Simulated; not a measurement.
# PbI2 (P6_3mc): the dielectric response by several routes, part 2 of 2

How strongly does PbI2 (P6_3mc) screen? Routes: perturbation theory, a sum over states and the RPA step of G0W0.

Linear response on LDA, plane waves, PAW. Known limits of the many-body steps: not at the basis limit; no spin-orbit coupling.

So far. Step 2 (Response to a homogeneous field): One over ε∞ averages 0.16, under the quarter of exact exchange in PBE0, which by this rule of thumb may open the gap too far. Step 3 (Independent-particle spectrum): The sum gives ε∞ = 7.71 and 7.36 without local fields.

## 3. Independent-particle spectrum (continued)

Level of this step: independent-particle optics on LDA, plane waves, PAW.

The ε₂ has structure finer than the step of the table below, so its rows give means over 1 eV, whole bins alone (the curve runs from 0 to 25 eV). Peaks (eV: height): xx=yy 3.6: 19.3, 7.5: 5.64; zz 4.4: 18.3, 8.2: 4.96.

Independent particles, no local fields, Gaussian width 0.2 eV. Table of ε₂ by photon energy; means over each step:

| photon energy (eV) | xx=yy | zz |
| --- | --- | --- |
| 1 | 0 | 0 |
| 2 | 0.0469 | 0.227 |
| 3 | 7.57 | 4.87 |
| 4 | 17.2 | 16.4 |
| 5 | 6.21 | 9.08 |
| 6 | 1.94 | 1.38 |
| 7 | 2.95 | 1.45 |
| 8 | 3.88 | 4.70 |
| 9 | 2.68 | 3.47 |
| 10 | 2.26 | 2.54 |
| 11 | 2.03 | 1.76 |
| 12 | 1.11 | 1.09 |
| 13 | 0.658 | 0.609 |
| 14 | 0.546 | 0.579 |
| 15 | 0.657 | 0.571 |
| 16 | 0.516 | 0.409 |
| 17 | 0.335 | 0.307 |
| 18 | 0.269 | 0.289 |
| 19 | 0.518 | 0.561 |
| 20 | 0.603 | 0.550 |
| 21 | 0.144 | 0.151 |
| 22 | 0.129 | 0.142 |
| 23 | 0.118 | 0.145 |
| 24 | 0.145 | 0.148 |

The loss function has structure finer than the step of the table below, so its rows give means over 1 eV, whole bins alone (the curve runs from 0 to 25 eV). Peaks (eV: height): xx=yy 6.0: 0.592, 14.1: 1.89, 16.2: 2.10, 20.4: 3.36; zz 6.5: 1.50, 15.9: 2.18, 20.4: 3.03.

Independent particles, no local fields, Gaussian width 0.2 eV. Table of loss function by photon energy; means over each step:

| photon energy (eV) | xx=yy | zz |
| --- | --- | --- |
| 1 | 0 | 0 |
| 2 | 3.2e-4 | 0.00206 |
| 3 | 0.0169 | 0.0169 |
| 4 | 0.0535 | 0.0478 |
| 5 | 0.108 | 0.0791 |
| 6 | 0.402 | 0.406 |
| 7 | 0.286 | 0.376 |
| 8 | 0.263 | 0.189 |
| 9 | 0.363 | 0.276 |
| 10 | 0.433 | 0.357 |
| 11 | 0.428 | 0.447 |
| 12 | 0.610 | 0.569 |
| 13 | 1.25 | 1.29 |
| 14 | 1.78 | 1.71 |
| 15 | 1.35 | 1.71 |
| 16 | 1.87 | 2.03 |
| 17 | 1.70 | 1.43 |
| 18 | 0.849 | 0.746 |
| 19 | 0.635 | 0.725 |
| 20 | 1.71 | 1.66 |
| 21 | 1.07 | 0.976 |
| 22 | 0.426 | 0.428 |
| 23 | 0.281 | 0.333 |
| 24 | 0.285 | 0.301 |

## 4. RPA screening from the G0W0 run

Now the one-shot GW correction: screening in the RPA, then the self-energy of the levels asked for.

This step: G0W0 on LDA, plane waves, PAW.

input.yaml

```yaml
crystal:
  lattice:
    - [4.557, 0.0, 0.0]
    - [-2.2785, 3.946477765, 0.0]
    - [0.0, 0.0, 13.958]
  atoms:
    - { symbol: Pb, position: [0.3333333333, 0.6666666667, 0.0] }
    - { symbol: Pb, position: [0.6666666667, 0.3333333333, 0.5] }
    - { symbol: I, position: [0.3333333333, 0.6666666667, 0.367] }
    - { symbol: I, position: [0.6666666667, 0.3333333333, 0.867] }
    - { symbol: I, position: [0.0, 0.0, 0.633] }
    - { symbol: I, position: [0.0, 0.0, 0.133] }
kpoints:
  mp_grid: { grid: [6, 6, 2] }
hamiltonian:
  xc: lda
scf:
  occupations: { method: fixed }
gw:
  n_empty_bands: 1263
  ecut_chi: 170.0
  qp_bands: [v2, c2]
  qp_kpoints: band_edges
  screening: { model: contour_deformation }
```

Launch:

```console
dft run input.yaml --threads 3 --pin off --max-ram 64512MiB --backend cuda --events-out ev --progress --plain --runs-dir out --devices 1 --max-vram 24GiB  # rebuilt from the run's record
```

Numbers of over 12 decimals in the logs are rounded to 6 here.

What it wrote:

```text
GPUs: using 1 of 1 available (devices: 1).
[...]
GPU FFT provider: cuFFT
GPU libraries: cuBLAS 13.8.2, cuFFT 12.4.0, cuSOLVER 12.3.4
Crystal: 6 atoms, lattice volume = 251.022 Å³
Basis set: ecut = 420 eV, 4937 PW (Γ)
Bands: 58, of which v1, the nominal top of the filled ones, is band 48 counted from 1 (47 counted from 0)
Symmetry: 12 space group operations
[...]
k-points: 14 of 72
[...]
1    50      7.0138    -7.6404    -3.5365   -11.6002  0.7929     7.4393     7.4369  root
[...]
13    47      4.4486   -16.8651     1.1917   -14.9900  0.7568     3.7562     3.7652  root
    13    48      4.4486   -16.8651     1.1917   -14.9900  0.7568     3.7562     3.7652  root
    13    49      8.4663    -8.7450    -3.7678   -12.9686  0.7752     8.9257     8.9221  root
    13    50      8.4663    -8.7450    -3.7678   -12.9686  0.7752     8.9257     8.9221  root
[key lines of the parts left out:]
SCF converged after 7 iterations
Free energy (F): -52631.606971 eV
Fermi energy:    4.856360 eV
```

Run time: 2.4 min. Hardware: 1 × NVIDIA H100 80GB HBM3 (shared by 3 runs) with 3 threads of AMD EPYC 7R13 (Zen 3), shared host; peak memory 6.9 GiB; 4.2 min of CPU time.

This step gave:

* bands summed: 1311
* RPA ε∞ on this mesh (eigenvalues): 4.907, 6.608, 6.608
* plane waves in the screening matrix: 1265
* G0W0 gap on the mesh: 3.128 eV
* k of the valence top: 0, 0, 0
* k of the conduction bottom: 0, 0, 0
* starting gap on the mesh: 2.031 eV
* least direct G0W0 gap on the computed points: 3.128 eV

The gap on the mesh goes from 2.03 eV to 3.13 eV, a correction of +1.10 eV. Between the two edge states, bare exchange in place of the xc potential would open the gap by 5.59 eV, and correlation takes back 4.50 eV.

Mean over the mesh in bins of 0.25 1/Å. Static inverse dielectric function, diagonal against length of q+G:

| length of q+G (Å⁻¹) | static inverse dielectric function, diagonal |
| --- | --- |
| 0.31 | 0.201 |
| 0.52 | 0.249 |
| 0.76 | 0.325 |
| 1.00 | 0.401 |
| 1.24 | 0.481 |
| 1.50 | 0.562 |
| 1.76 | 0.634 |
| 2.01 | 0.697 |
| 2.26 | 0.745 |
| 2.51 | 0.785 |
| 2.76 | 0.818 |
| 3.00 | 0.847 |
| 3.25 | 0.872 |
| 3.50 | 0.895 |
| 3.75 | 0.913 |
| 4.00 | 0.928 |
| 4.25 | 0.941 |
| 4.50 | 0.950 |
| 4.75 | 0.959 |
| 5.00 | 0.966 |
| 5.25 | 0.971 |
| 5.50 | 0.976 |
| 5.75 | 0.980 |
| 6.00 | 0.984 |
| 6.25 | 0.987 |
| 6.50 | 0.989 |
| 6.65 | 0.990 |

## 5. The values together

Times are wall times on 1 × NVIDIA H100 80GB HBM3 (shared by 3 runs) with 3 threads of AMD EPYC 7R13 (Zen 3), shared host, good to a factor of about two.

| method | mesh | ε∞, low | middle | high | mean | time |
| --- | --- | --- | --- | --- | --- | --- |
| perturbation theory (local fields and xc kernel) | 6×6×2 (response on 72 points) | 5.19 | 6.91 | 6.91 | 6.33 | 43 s |
| sum over states (no local fields) | 6×6×2 | 7.36 | 7.71 | 7.71 | 7.59 | 59 s |
| RPA with local fields, on the GW mesh | 6×6×2 | 4.91 | 6.61 | 6.61 | 6.04 | 2.4 min |

## 6. Summary of results

| Item | Value |
| --- | --- |
| perturbation theory (local fields and xc kernel) | 5.19, 6.91, 6.91 |
| sum over states (no local fields) | 7.36, 7.71, 7.71 |
| RPA with local fields, on the GW mesh | 4.91, 6.61, 6.61 |

In words: Mean Born effective charge: Pb1 3.31, I3 -1.64, I5 -1.67 e. The most distinct maxima of the ε₂ (xx=yy) lie at 3.6 and 7.5 eV, the highest at 3.6 eV. The most distinct maxima of the loss function (xx=yy) lie at 6.0, 14.1, 16.2 and 20.4 eV, the highest at 20.4 eV. The sum without local fields gives 7.59 in the mean against 6.33 by perturbation theory; local fields lower ε∞ and the xc kernel gives part of it back, though the sum also carries the error of its own mesh. The RPA values on the 6×6×2 mesh average 0.95 times those of perturbation theory (means 6.04 and 6.33, which can hide unlike anisotropies). Without the xc kernel RPA should lie a little lower, as the mean does. Ions are clamped, so the lattice part of the static constant is not in these numbers.

[Paths, hosts, dates, memory and timing lines, banners, echoed tables and standing remarks are left out of the program output.]

[Logs are printed without paths, hosts, clocks, repeated set-up lines and the standing remarks that a program may print on its own settings, such as how far it seeks lower states.]

[Runs of the session that timed out or met a known fault of the program may be left out.]

[Cells called generated may have been cut or substituted from an entry of the Crystallography Open Database or the Materials Project.]

[Hosts, paths, dates, database ids (printed as entryN), source tags and the programs' standing remarks are cut or masked in the printed files.]
